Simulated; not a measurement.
# Sr_Zn (+1) in a 54-atom cell of ZnS (F-43m)

How does the lattice of ZnS (F-43m) respond to Sr_Zn at charge +1, and which states lie at the filling edge? The model is a cell of 54 host atoms with 1 Zn taken out and 1 Sr put in.

Program: an electronic-structure code. Level of theory: plane-wave PAW DFT, r2SCAN; relaxation and single points of a defect supercell at fixed charge in a uniform background. Results are calculated unless marked as measured.

## 1. Starting point

The cell holds 54 atoms: 26 Zn, 27 S and 1 Sr. Its edges and angles: a = 11.435 Å, b = 11.435 Å, c = 11.435 Å, α = 60.0°, β = 60.0°, γ = 60.0°. It derives from ZnS (space group F-43m). Nearest the centre at fractional (0.667, 0.333, 0.667): Sr47 at 0.00 Å, S22 at 2.33 Å, S40 at 2.33 Å, S24 at 2.33 Å, S28 at 2.33 Å, Zn43 at 3.81 Å, Zn35 at 3.81 Å, Zn11 at 3.81 Å. The cell carries charge +1.

Known beforehand: the electronic dielectric constant, 6.09, and the static one, 9.21, computed on the host (DFPT, PBEsol, on the r2SCAN cell), and a cell off the functional's own equilibrium shifts the ionic part.

The cell's shortest repeat is 11.4 Å.

The run is spin-polarised, with the moment locked to 1 μB.

## 2. Geometry, r2SCAN

Each atom starts 0.05 Å or so off its site in a random direction: a symmetric start keeps its symmetry, and would miss off-centre moves and Jahn–Teller distortions. Forces are taken at one point at (¼, ¼, ¼). The cell holds 1 electron fewer than the neutral one, with a uniform background that keeps it neutral on the whole. The electron count is odd, so at least one spin is unpaired; this run locks the moment at 1 μB.

qp1_M1.relax/input.yaml

```yaml
crystal:
  lattice:
    - [0.0, 8.08548368, 8.08548368]
    - [8.08548368, 0.0, 8.08548368]
    - [8.08548368, 8.08548368, 0.0]
  atoms:
    - { symbol: Zn, position: [0.0, 0.0, 0.0] }
    - { symbol: S, position: [0.25, 0.25, 0.25] }
    - { symbol: Zn, position: [0.0, 0.0, 0.33333333] }
    - { symbol: S, position: [0.25, 0.25, 0.58333333] }
    - { symbol: Zn, position: [0.0, 0.0, 0.66666667] }
    - { symbol: S, position: [0.25, 0.25, 0.91666667] }
    - { symbol: Zn, position: [0.0, 0.33333333, 0.0] }
    - { symbol: S, position: [0.25, 0.58333333, 0.25] }
    - { symbol: Zn, position: [0.0, 0.33333333, 0.33333333] }
    - { symbol: S, position: [0.25, 0.58333333, 0.58333333] }
    - { symbol: Zn, position: [0.0, 0.33333333, 0.66666667] }
    - { symbol: S, position: [0.25, 0.58333333, 0.91666667] }
    - { symbol: Zn, position: [0.0, 0.66666667, 0.0] }
    - { symbol: S, position: [0.25, 0.91666667, 0.25] }
    - { symbol: Zn, position: [0.0, 0.66666667, 0.33333333] }
    - { symbol: S, position: [0.25, 0.91666667, 0.58333333] }
    - { symbol: Zn, position: [0.0, 0.66666667, 0.66666667] }
    - { symbol: S, position: [0.25, 0.91666667, 0.91666667] }
    - { symbol: Zn, position: [0.33333333, 0.0, 0.0] }
    - { symbol: S, position: [0.58333333, 0.25, 0.25] }
    - { symbol: Zn, position: [0.33333333, 0.0, 0.33333333] }
    - { symbol: S, position: [0.58333333, 0.25, 0.58333333] }
    - { symbol: Zn, position: [0.33333333, 0.0, 0.66666667] }
    - { symbol: S, position: [0.58333333, 0.25, 0.91666667] }
    - { symbol: Zn, position: [0.33333333, 0.33333333, 0.0] }
    - { symbol: S, position: [0.58333333, 0.58333333, 0.25] }
    - { symbol: Zn, position: [0.33333333, 0.33333333, 0.33333333] }
    - { symbol: S, position: [0.58333333, 0.58333333, 0.58333333] }
    - { symbol: Zn, position: [0.33333333, 0.33333333, 0.66666667] }
    - { symbol: S, position: [0.58333333, 0.58333333, 0.91666667] }
    - { symbol: Zn, position: [0.33333333, 0.66666667, 0.0] }
    - { symbol: S, position: [0.58333333, 0.91666667, 0.25] }
    - { symbol: Zn, position: [0.33333333, 0.66666667, 0.33333333] }
    - { symbol: S, position: [0.58333333, 0.91666667, 0.58333333] }
    - { symbol: Zn, position: [0.33333333, 0.66666667, 0.66666667] }
    - { symbol: S, position: [0.58333333, 0.91666667, 0.91666667] }
    - { symbol: Zn, position: [0.66666667, 0.0, 0.0] }
    - { symbol: S, position: [0.91666667, 0.25, 0.25] }
    - { symbol: Zn, position: [0.66666667, 0.0, 0.33333333] }
    - { symbol: S, position: [0.91666667, 0.25, 0.58333333] }
    - { symbol: Zn, position: [0.66666667, 0.0, 0.66666667] }
    - { symbol: S, position: [0.91666667, 0.25, 0.91666667] }
    - { symbol: Zn, position: [0.66666667, 0.33333333, 0.0] }
    - { symbol: S, position: [0.91666667, 0.58333333, 0.25] }
    - { symbol: Zn, position: [0.66666667, 0.33333333, 0.33333333] }
    - { symbol: S, position: [0.91666667, 0.58333333, 0.58333333] }
    - { symbol: Sr, position: [0.66666667, 0.33333333, 0.66666667] }
    - { symbol: S, position: [0.91666667, 0.58333333, 0.91666667] }
    - { symbol: Zn, position: [0.66666667, 0.66666667, 0.0] }
    - { symbol: S, position: [0.91666667, 0.91666667, 0.25] }
    - { symbol: Zn, position: [0.66666667, 0.66666667, 0.33333333] }
    - { symbol: S, position: [0.91666667, 0.91666667, 0.58333333] }
    - { symbol: Zn, position: [0.66666667, 0.66666667, 0.66666667] }
    - { symbol: S, position: [0.91666667, 0.91666667, 0.91666667] }
  host:
    repeats: [3, 3, 3]
    atoms:
      - { symbol: Zn, position: [0.0, 0.0, 0.0] }
      - { symbol: S, position: [0.75, 0.75, 0.75] }
total_charge: 1
basis:
  ecutwfc: 500
  xc_grid: 2
hamiltonian:
  xc: r2scan
  pseudopotentials: { kind: paw, paw: { folder: soft_1 } }
kpoints:
  mp_grid: { grid: [1, 1, 1], shift: [0.25, 0.25, 0.25] }
magnetization:
  spin_polarized: true
  initial_magnetization: 1
  spin_locking: { lock_magnetization: hard }
scf:
  occupations: { method: fixed }
  max_iter: 80
output:
  forces: true
  charged_corrections:
    epsilon: 6.09
    static_epsilon: 9.21
    defect_position: [0.666667, 0.333333, 0.666667]
relax:
  f_tol: 0.02
  max_steps: 80
  random_displacement: { amplitude: 0.05, seed: 5120 }
checkpoint:
  write: "../qp1_M1.relax.run"
  compress: false
  write_wavefunctions: true
  write_every: 100000
```

Started as:

```bash
$ dft run input.yaml --threads 4 --pin off --max-ram 15073MiB --backend cpu --events-out ev --progress --plain --runs-dir out
```

Numbers of over 12 decimals in the logs are rounded to 6 here.

The program printed:

```text
[... repeated set-up lines and file paths are left out, and long positions are rounded to six places ...]
Warning: This run holds its total moment fixed (magnetization.spin_locking.lock_magnetization: hard) and mixes its density by anderson or broyden (scf.mixing.algorithm, typed or taken by auto). [...]
Engine: dft, aarch64-unknown-linux-gnu
Pseudopotentials: kind: paw
Pseudopotential: Zn, paw, valence charge 12, recommended cutoff 500 eV (meta_gga), soft_1/Zn.paw
Pseudopotential: S, paw, valence charge 6, recommended cutoff 500 eV (meta_gga), soft_1/S.paw
Pseudopotential: Sr, paw, valence charge 10, recommended cutoff 500 eV (meta_gga), soft_1/Sr.paw
Functional definition: r2SCAN
  parameter k0 = 0.174
  parameter k1 = 0.065
  parameter a1 = 4.9479
  exchange = r2scan_x(k0 = k0, k1 = k1, a1 = a1)
  correlation = r2scan_c
Crystal: 54 atoms, lattice volume = 1057.178 Å³
Basis set: ecut = 500 eV, 26813 PW (Γ), exchange–correlation on 180×180×180 points (8 copies of the dense FFT grid, shifted against one another)
Bands: 296, of which v1, the nominal top of the filled ones, is band 242 counted from 1 (241 counted from 0)
Symmetry: 1 space group operations
k-points: 1
Non-local potential: Zn, projectors of the file, l = 0: 2, l = 1: 2, l = 2: 3, l = 3: 1
Non-local potential: S, projectors of the file, l = 0: 2, l = 1: 2, l = 2: 1
Non-local potential: Sr, projectors of the file, l = 0: 3, l = 1: 2, l = 2: 2
PAW form: soft (Blöchl's): semilocal exchange-correlation on the pseudo side does not see the compensation charge
PAW frozen core: Zn, regenerated for the run's functional (the file was generated under x = pbe(κ = 0.804, μ = 0.219515), c = pbe(β = 0.066725))
PAW frozen core: S, regenerated for the run's functional (the file was generated under x = pbe(κ = 0.804, μ = 0.219515), c = pbe(β = 0.066725))
PAW frozen core: Sr, regenerated for the run's functional (the file was generated under x = pbe(κ = 0.804, μ = 0.219515), c = pbe(β = 0.066725))
PAW one-centre angular grid: Zn, 590 points (default); XC on 160 Gauss nodes
PAW one-centre angular grid: S, 302 points (default); XC on 160 Gauss nodes
PAW one-centre angular grid: Sr, 302 points (default); XC on 160 Gauss nodes
Initial density: superposition of atomic densities (chi_scale 0.1, normalization cell, long waves kept (reshape's long-wave potential 0.11 eV rms))
Starting moments: Σ|m| = 1 μB on 54 of 54 sites
Initial wavefunctions: pseudopotential atomic-orbital guess
Functional: x = r2scan, c = r2scan; τ floored in thin density (d = 2e-4 eV/Å³)
SCF iter   1: F=—  HF=-114540.446566 eV  |F-HF|=—  |Δ(HF+E_count)|=         —  Δρ=3.13e-2 (↑2.99e-2 ↓3.13e-2)  dr2=3.67e1  dr2_τ=2.26e-1  dr2_m=2.13e-2  M=1.000 μB ∫|m|=1.031 μB  β_m=1.20  ethr=3.10e-3  ⟨swp⟩=7.0  Hψ=2224  notcnv=0  defer=102
preconditioner: auto → Resta (q_TF=auto, 2.394 Å⁻¹)  ε∞=5.4  [insulator: Δε(μ)=0.033 eV  Ē_g=11.913 eV  n_scr=258 (ndim 8)  ℏωp=25.0 eV  f_vac=0.000  ε∞_Penn≈5.4]
spin=Collinear: Resta preconditioning applied to the charge; magnetization (m = ρ↑ − ρ↓) channel mixes plain (no charge-response kernel on spin).
SCF iter   2: F=—  HF=-114535.263125 eV  |F-HF|=—  |Δ(HF+E_count)|=    5.18e0  Δρ=1.75e-2 (↑1.75e-2 ↓1.71e-2)  dr2=1.53e1  dr2_τ=1.67e-2  dr2_m=9.91e-4  M=1.000 μB ∫|m|=1.173 μB  β_m=1.20  ethr=3.10e-3  ⟨swp⟩=3.5  Hψ=1037  notcnv=0  defer=104  κ⁻¹=1.0e0(r=1)
SCF iter   3: F=—  HF=-114533.039923 eV  |F-HF|=—  |Δ(HF+E_count)|=    2.22e0  Δρ=5.64e-3 (↑5.64e-3 ↓5.62e-3)  dr2=1.96e0  dr2_τ=4.48e-3  dr2_m=2.32e-3  M=1.000 μB ∫|m|=1.223 μB  β_m=1.20  ethr=3.10e-3  ⟨swp⟩=3.5  Hψ=1317  notcnv=0  defer=105  κ⁻¹=3.8e-2(r=2)
SCF iter   4: F=—  HF=-114532.822854 eV  |F-HF|=—  |Δ(HF+E_count)|=   2.17e-1  Δρ=3.10e-3 (↑2.85e-3 ↓3.10e-3)  dr2=4.07e-1  dr2_τ=1.75e-3  dr2_m=1.25e-3  M=1.000 μB ∫|m|=1.210 μB  β_m=1.20  ethr=4.07e-4  ⟨swp⟩=3.5  Hψ=1395  notcnv=0  defer=104  κ⁻¹=7.9e-3(r=3)
SCF iter   5: F=—  HF=-114532.853244 eV  |F-HF|=—  |Δ(HF+E_count)|=   3.04e-2  Δρ=1.67e-3 (↑1.67e-3 ↓1.54e-3)  dr2=1.27e-1  dr2_τ=4.58e-4  dr2_m=6.23e-4  M=1.000 μB ∫|m|=1.207 μB  β_m=1.20  ethr=8.43e-5  ⟨swp⟩=3.0  Hψ=978  notcnv=0  defer=105  κ⁻¹=3.4e-3(r=4)
SCF iter   6: F=—  HF=-114532.862835 eV  |F-HF|=—  |Δ(HF+E_count)|=   9.59e-3  Δρ=7.30e-4 (↑6.30e-4 ↓7.30e-4)  dr2=1.66e-2  dr2_τ=7.90e-5  dr2_m=1.50e-4  M=1.000 μB ∫|m|=1.195 μB  β_m=1.20  ethr=2.63e-5  ⟨swp⟩=3.5  Hψ=983  notcnv=0  defer=105  κ⁻¹=4.1e-4(r=5)
SCF iter   7: F=—  HF=-114532.863217 eV  |F-HF|=—  |Δ(HF+E_count)|=   3.82e-4  Δρ=4.79e-4 (↑4.79e-4 ↓4.49e-4)  dr2=6.77e-3  dr2_τ=3.96e-5  dr2_m=3.15e-5  M=1.000 μB ∫|m|=1.194 μB  β_m=1.20  ethr=3.44e-6  ⟨swp⟩=2.0  Hψ=493  notcnv=0  defer=105  κ⁻¹=1.5e-4(r=6)
SCF iter   8: F=—  HF=-114532.865256 eV  |F-HF|=—  |Δ(HF+E_count)|=   2.04e-3  Δρ=1.78e-4 (↑1.78e-4 ↓1.77e-4)  dr2=1.20e-3  dr2_τ=6.72e-6  dr2_m=2.22e-5  M=1.000 μB ∫|m|=1.195 μB  β_m=1.20  ethr=1.40e-6  ⟨swp⟩=3.0  Hψ=1079  notcnv=0  defer=105  κ⁻¹=1.7e-5(r=7)
SCF iter   9: F=—  HF=-114532.866058 eV  |F-HF|=—  |Δ(HF+E_count)|=   8.02e-4  Δρ=1.61e-4 (↑1.11e-4 ↓1.61e-4)  dr2=5.76e-4  dr2_τ=2.66e-6  dr2_m=2.44e-5  M=1.000 μB ∫|m|=1.195 μB  β_m=1.20  ethr=2.49e-7  ⟨swp⟩=2.5  Hψ=1019  notcnv=0  defer=105  κ⁻¹=6.6e-6(r=8)
SCF iter  10: F=—  HF=-114532.866283 eV  |F-HF|=—  |Δ(HF+E_count)|=   2.25e-4  Δρ=1.54e-4 (↑9.19e-5 ↓1.54e-4)  dr2=4.90e-4  dr2_τ=1.20e-6  dr2_m=1.54e-5  M=1.000 μB ∫|m|=1.196 μB  β_m=1.20  ethr=1.19e-7  ⟨swp⟩=2.0  Hψ=965  notcnv=0  defer=105  κ⁻¹=1.2e-6(r=8)
SCF iter  11: F=—  HF=-114532.866265 eV  |F-HF|=—  |Δ(HF+E_count)|=   1.83e-5  Δρ=8.77e-5 (↑7.59e-5 ↓8.77e-5)  dr2=2.51e-4  dr2_τ=6.62e-7  dr2_m=1.54e-6  M=1.000 μB ∫|m|=1.196 μB  β_m=1.20  ethr=1.01e-7  ⟨swp⟩=2.0  Hψ=966  notcnv=0  defer=105  κ⁻¹=6.6e-6(r=8)
SCF iter  12: F=—  HF=-114532.866174 eV  |F-HF|=—  |Δ(HF+E_count)|=   9.08e-5  Δρ=8.86e-5 (↑4.14e-5 ↓8.86e-5)  dr2=5.86e-5  dr2_τ=6.24e-7  dr2_m=2.63e-5  M=1.000 μB ∫|m|=1.198 μB  β_m=1.20  ethr=5.19e-8  ⟨swp⟩=2.0  Hψ=969  notcnv=0  defer=105  κ⁻¹=5.9e-5(r=8)
SCF iter  13: F=—  HF=-114532.866274 eV  |F-HF|=—  |Δ(HF+E_count)|=   9.96e-5  Δρ=5.46e-5 (↑1.20e-5 ↓5.46e-5)  dr2=2.35e-5  dr2_τ=1.84e-7  dr2_m=7.98e-6  M=1.000 μB ∫|m|=1.196 μB  β_m=1.20  ethr=1.21e-8  ⟨swp⟩=2.5  Hψ=1202  notcnv=0  defer=105  κ⁻¹=3.8e-5(r=8)
SCF iter  14: F=—  HF=-114532.866287 eV  |F-HF|=—  |Δ(HF+E_count)|=   1.37e-5  Δρ=4.59e-5 (↑1.05e-5 ↓4.59e-5)  dr2=1.86e-5  dr2_τ=1.07e-7  dr2_m=5.06e-6  M=1.000 μB ∫|m|=1.196 μB  β_m=1.20  ethr=2.07e-9  ⟨swp⟩=4.0  Hψ=1733  notcnv=0  κ⁻¹=8.8e-5(r=8)
[...]
SCF iter   6: F=—  HF=-114536.903445 eV  |F-HF|=—  |Δ(HF+E_count)|=   1.55e-5  Δρ=3.59e-5 (↑2.15e-5 ↓3.59e-5)  dr2=5.23e-5  dr2_τ=5.27e-7  dr2_m=2.38e-6  M=1.000 μB ∫|m|=1.194 μB  β_m=1.20  ethr=6.45e-8  ⟨swp⟩=2.0  Hψ=975  notcnv=0  defer=100  κ⁻¹=1.3e-4(r=5)
SCF iter   7: F=—  HF=-114536.904099 eV  |F-HF|=—  |Δ(HF+E_count)|=   6.54e-4  Δρ=2.16e-5 (↑1.81e-5 ↓2.16e-5)  dr2=2.29e-5  dr2_τ=1.59e-7  dr2_m=5.04e-7  M=1.000 μB ∫|m|=1.193 μB  β_m=1.20  ethr=1.08e-8  ⟨swp⟩=2.0  Hψ=950  notcnv=0  defer=100  κ⁻¹=1.2e-4(r=6)
SCF iter   8: F=—  HF=-114536.904100 eV  |F-HF|=—  |Δ(HF+E_count)|=   6.75e-7  Δρ=8.26e-6 (↑7.37e-6 ↓8.26e-6)  dr2=2.23e-6  dr2_τ=2.53e-8  dr2_m=5.77e-8  M=1.000 μB ∫|m|=1.193 μB  β_m=1.20  ethr=4.74e-9  ⟨swp⟩=2.0  Hψ=975  notcnv=0  defer=100  κ⁻¹=2.4e-5(r=7)
SCF iter   9: F=—  HF=-114536.904100 eV  |F-HF|=—  |Δ(HF+E_count)|=   4.28e-7  Δρ=5.61e-6 (↑5.24e-6 ↓5.61e-6)  dr2=9.70e-7  dr2_τ=8.80e-9  dr2_m=9.85e-9  M=1.000 μB ∫|m|=1.193 μB  β_m=1.20  ethr=4.62e-10  ⟨swp⟩=2.0  Hψ=975  notcnv=0  defer=100  κ⁻¹=7.4e-6(r=8)
SCF iter  10: F=—  HF=-114536.904101 eV  |F-HF|=—  |Δ(HF+E_count)|=   3.65e-7  Δρ=2.00e-6 (↑2.00e-6 ↓1.92e-6)  dr2=1.37e-7  dr2_τ=1.35e-9  dr2_m=4.02e-9  M=1.000 μB ∫|m|=1.193 μB  β_m=1.20  ethr=2.01e-10  ⟨swp⟩=2.0  Hψ=975  notcnv=0  defer=100  κ⁻¹=1.1e-5(r=8)
SCF iter  11: F=-114536.904101 eV  HF=-114536.904101 eV  |F-HF|=4.70e-9  |Δ(HF+E_count)|=   7.65e-8  Δρ=1.18e-6 (↑1.07e-6 ↓1.18e-6)  dr2=6.55e-8  dr2_τ=3.44e-10  dr2_m=3.80e-10  M=1.000 μB ∫|m|=1.193 μB  ethr=2.07e-11  ⟨swp⟩=4.0  Hψ=2019  notcnv=0
SCF 19 converged in 11 iterations: F = -114536.904101 eV  dr2 = 6.55e-8
relax step  19: F+E_penalty+E_count = -114536.90410062 eV  Δ(F+E_penalty+E_count) = -5.793e-4 eV  max|allowed force component| = 1.694e-2 eV/Å  Δτ_max = 0.0452 Å  (11 SCF iters, accepted)
NSCF: frozen V_eff on 1 k-points
the band table was solved once a step of the walk had ended and its energy, with any forces and stress, was formed, with the checks that follow a solve (2657 applications of the Hamiltonian). They found nothing against the state; [...]
iter 1 solved again at ethr=1.36e-11 eV; its pass at ethr=3.10e-3 eV (dr2=6.57e-8 eV) is discarded
SCF iter   1: F=—  HF=-114536.904101 eV  |F-HF|=—  |Δ(HF+E_count)|=         —  Δρ=1.18e-6 (↑1.07e-6 ↓1.18e-6)  dr2=6.55e-8  dr2_τ=3.44e-10  dr2_m=3.80e-10  M=1.000 μB ∫|m|=1.193 μB  β_m=1.20  ethr=1.36e-11  ⟨swp⟩=1.0  Hψ=1648  notcnv=0
SCF iter   2: F=-114536.904101 eV  HF=-114536.904101 eV  |F-HF|=5.85e-9  |Δ(HF+E_count)|=   6.87e-9  Δρ=8.55e-7 (↑8.55e-7 ↓8.55e-7)  dr2=3.96e-8  dr2_τ=1.74e-10  dr2_m=1.56e-11  M=1.000 μB ∫|m|=1.193 μB  ethr=1.36e-11  ⟨swp⟩=3.0  Hψ=1533  notcnv=0
SCF 20 converged in 2 iterations: F = -114536.904101 eV  dr2 = 3.96e-8
NSCF: frozen V_eff on 1 k-points
the band table was solved once a step of the walk had ended and its energy, with any forces and stress, was formed, with the checks that follow a solve (1855 applications of the Hamiltonian). They found nothing against the state; [...]
SCF converged after 2 iterations
Stability not checked: this state was not tested for a lower state beside it, because the mixer in use, unlike msr1, does not test its closes by its own steps (another_mixer; see scf.mixing.algorithm and scf.lower_state_search)
Magnetization: 1.0000 μB (242.0000 up, 241.0000 down)
Absolute magnetization: 1.1964 μB (∫|ρ↑−ρ↓|, with the PAW one-centre terms)
Spin contamination: 0.0025 ħ² per cell (⟨S²⟩ above its minimum at these occupations)
Per-site moments (μB) at R_I (Å): [(0.00145259, 0.961238), (0.155588, 0.966192), (0.000864052, 0.960798), [... 51 left out ...]
Free energy (F): -114536.904101 eV
Harris-Foulkes:  -114536.904101 eV  (|F-HF|=5.85e-9)
Internal energy: -114536.904101 eV  (E = F + TS)
E sigma→0 (E₀):  -114536.904101 eV
Fermi energy:    5.732399 (↑ 5.721336, ↓ 5.732399) eV
--- Per-component energies (eV) ---
  E_band       = -72.198038
  E_kinetic    = 6896.005573
  E_local      = -59969.971107  (includes V_loc(G=0)·N_el)
  E_nonlocal   = 22640.110240
  E_hartree    = 22867.886064
  E_xc         = -4249.475480
  E_vxc        = -3908.500957  (∫ρ·V_xc dr)
  E_paw        = -69193.306204  (= ΣΔE_a)
  E_vpaw       = -11655.662468  (= ΣTr[D̂ρ^β])
  E_aug_tail   = 0.001853  (compensation charges beyond the density's cutoff)
  E_vtau       = 190.052135  (kinetic-family band-sum trace: ∫τ·v_τ [+ j·A + Jᵃ·Aᵃ] dr)
  E_ewald      = -33520.297263
  E_core_change = -7.857776  (= ΣΔE_core)
  E_smearing   = -0.000000  (= −TS)
  E_closure    = 0.000000  (closes the sum)
  E_deformation_potential = 12.203729  (in the stress; not in F)
  Σ components = -114536.904101   (vs F -114536.904101, Δ=0.00e0)
--- Forces (eV/Å), atoms counted from 1 ---
  atom   1  Zn    -0.00529503     0.00255031    -0.00181907
  atom   2  S      0.00837760    -0.00197383    -0.00589249
  [... 8 atoms left out ...]
  atom  11  Zn    -0.00573268     0.00010321     0.00683097
  [... 10 atoms left out ...]
  atom  22  S      0.00357507    -0.00450102     0.00074828
  [... 1 atom left out ...]
  atom  24  S      0.00105295     0.00058409    -0.00097868
  atom  25  Zn    -0.00682805    -0.00637274     0.00157779
  [... 2 atoms left out ...]
  atom  28  S      0.00634716    -0.01190163     0.00482281
  [... 6 atoms left out ...]
  atom  35  Zn    -0.00148970    -0.00030247     0.00503860
  [... 4 atoms left out ...]
  atom  40  S     -0.00298336    -0.00113654    -0.00339970
  [... 2 atoms left out ...]
  atom  43  Zn     0.00515852     0.00447348    -0.00043053
  [... 3 atoms left out ...]
  atom  47  Sr    -0.01091402    -0.00558836    -0.00015758
  [... 5 atoms left out ...]
  atom  53  Zn    -0.00033911    -0.00394701     0.00372122
  [... 1 atom left out ...]
  max |Σ_I F_I| component: 6.55e-4 eV/Å
--- Charged-cell corrections in eV (Makov–Payne, q = +1.000 e, ε = 9.210) ---
  F (periodic)     = -114536.904101  (uncorrected; the corrections below are reported, never added to it)
  E_corr1          = +0.221642  (monopole, q²α_M/2εL)
  F Makov-Payne    = -114536.682458  (F + E_corr1; no measured alignment; for a localised charge, not one spread in a band: unchecked)
  no potential alignment in this run, which stands beside a crystal: run the host's input off dft write-host-input, and read the two finished runs by dft place-levels (neither reads a slab, a wire or a sheet, whose cell leaves a vacuum)
--- Band table (eV) ---
  k-point 0 ↑: bands = ["-29.1108", "-10.8306", "-10.7285", "-10.6989", [... 288 left out ...] "12.9866", "13.0025", "13.0417", "13.0656"]
  k-point 0 ↓: bands = ["-29.0923", "-10.7837", "-10.7096", "-10.6852", [... 288 left out ...] "12.9947", "13.0221", "13.0650", "13.0732"]
--- Relaxed structure (19 steps of the walk, 17 accepted, 0 SCFs on fresh bases) ---
  F+E_penalty+E_count = -114536.90410062 eV   max|allowed force component| = 1.694e-2 eV/Å
  atoms:
    - { symbol: Zn, position: [-0.004075, 0.002868, -0.004604] }
    - { symbol: S, position: [0.251987, 0.249099, 0.251153] }
    [... 8 atoms left out ...]
    - { symbol: Zn, position: [0.018126, 0.336522, 0.656311] }
    [... 10 atoms left out ...]
    - { symbol: S, position: [0.586441, 0.248416, 0.585834] }
    [... 1 atom left out ...]
    - { symbol: S, position: [0.546711, 0.233551, 0.986777] }
    - { symbol: Zn, position: [0.310863, 0.343486, 0.000728] }
    [... 2 atoms left out ...]
    - { symbol: S, position: [0.579089, 0.598034, 0.578551] }
    [... 6 atoms left out ...]
    - { symbol: Zn, position: [0.334223, 0.664318, 0.664203] }
    [... 4 atoms left out ...]
    - { symbol: S, position: [0.987553, 0.233535, 0.546135] }
    [... 2 atoms left out ...]
    - { symbol: Zn, position: [0.656815, 0.336556, 0.017369] }
    [... 3 atoms left out ...]
    - { symbol: Sr, position: [0.705087, 0.309463, 0.704455] }
    [... 5 atoms left out ...]
    - { symbol: Zn, position: [0.665037, 0.671896, 0.664508] }
    [... 1 atom left out ...]
```

Run time: 27 min. Hardware: 4 threads of Arm Neoverse V1, shared host; peak memory 4.9 GiB.

[end of part 1 of 2]

[Logs are printed without paths, hosts, clocks, repeated set-up lines and the standing remarks that a program may print on its own settings, such as how far it seeks lower states.]

[Hosts, paths, dates, database ids (printed as entryN), source tags and the programs' standing remarks are cut or masked in the printed files.]

[A defect's name tells the site on which it was built; relaxed atoms can leave that site.]

[For some hosts the program warned that the k-mesh of the response run may be too coarse for force constants and the static dielectric constant; such warnings are not shown here.]
